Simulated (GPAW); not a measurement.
Two runs for the C K edge of atom 3 in YNiC2 (Amm2). Run A: GPAW, LDA, excited-electron core hole (neutral cell), 16-atom cell with 5.8 Å between holes, 4×4×4 k points, dipole transitions, Gaussian full width 0.9 eV up to 4 eV, rising linearly to 3.5 eV at 25 eV. Run B has a fault in its input.

Energy from the lowest empty level; intensity scaled to a mean of 1 over the first 20 eV:

```
E (eV)     A     B
  -2.0  0.00  0.00
  -1.0  0.00  0.00
   0.0  0.54  0.58
   1.0  1.71  1.84
   2.0  1.18  1.06
   3.0  0.97  0.83
   4.0  1.22  1.03
   5.0  1.70  1.50
   6.0  1.21  1.46
   7.0  0.48  0.72
   8.0  0.64  0.65
   9.0  1.05  1.01
  10.0  1.08  1.03
  11.0  1.10  1.08
  12.0  1.07  1.10
  13.0  0.93  0.94
  14.0  0.83  0.84
  15.0  0.78  0.80
  16.0  0.79  0.80
  17.0  0.79  0.80
  18.0  0.80  0.81
  19.0  0.83  0.82
  20.0  0.81  0.80
  21.0  0.74  0.73
  22.0  0.68  0.68
  23.0  0.65  0.64
  24.0  0.63  0.62
  25.0  0.60  0.60
  26.0  0.56  0.57
  27.0  0.53  0.54
  28.0  0.51  0.53
  29.0  0.50  0.52
  30.0  0.52  0.53
  31.0  0.55  0.56
  32.0  0.58  0.60
```

What went wrong in run B?

The smearing is far too wide. Against the first run the r.m.s. difference is 10 %. The highest intensity below 16 eV goes from 1.2 eV (1.76) to 1.1 eV (1.87). Other settings could leave a like mark; this is the one that was changed.

What the underlying runs cost (GPAW, LDA, spin-polarised, YNiC2, cutoff 430 eV), all on 4 MPI ranks of Intel Xeon Platinum 8375C at 2.90GHz (Ice Lake), shared host:

| run | atoms | k-mesh | spectrum's k-mesh | empty bands | core hole | wall time |
| --- | --- | --- | --- | --- | --- | --- |
| SCF | 4 | 7×7×7 | – | – | – | 27 s |
| core-level spectrum | 16 | 3×3×3 | 4×4×4 | 158 | XCH | 5.3 min |
| core-level spectrum (altered settings) | 16 | 3×3×3 | 4×4×4 | 158 | XCH | 6.9 min |

[Banner, clock and machine lines of the logs are left out without a mark of their own.]

[Logs are printed without paths, hosts, clocks, repeated set-up lines and the standing remarks that a program may print on its own settings, such as how far it seeks lower states.]

[Hosts, paths, dates, database ids (printed as entryN), source tags and the programs' standing remarks are cut or masked in the printed files.]

[Lists of maxima count a maximum above −3 eV only where it reaches 4 % of the highest in the window and stands out from its surroundings by 2 % of it (1.5 % where it reaches 55 %); shoulders and weaker maxima are passed over, and of the rest the first, up to two pre-edge ones and the few strongest are named.]
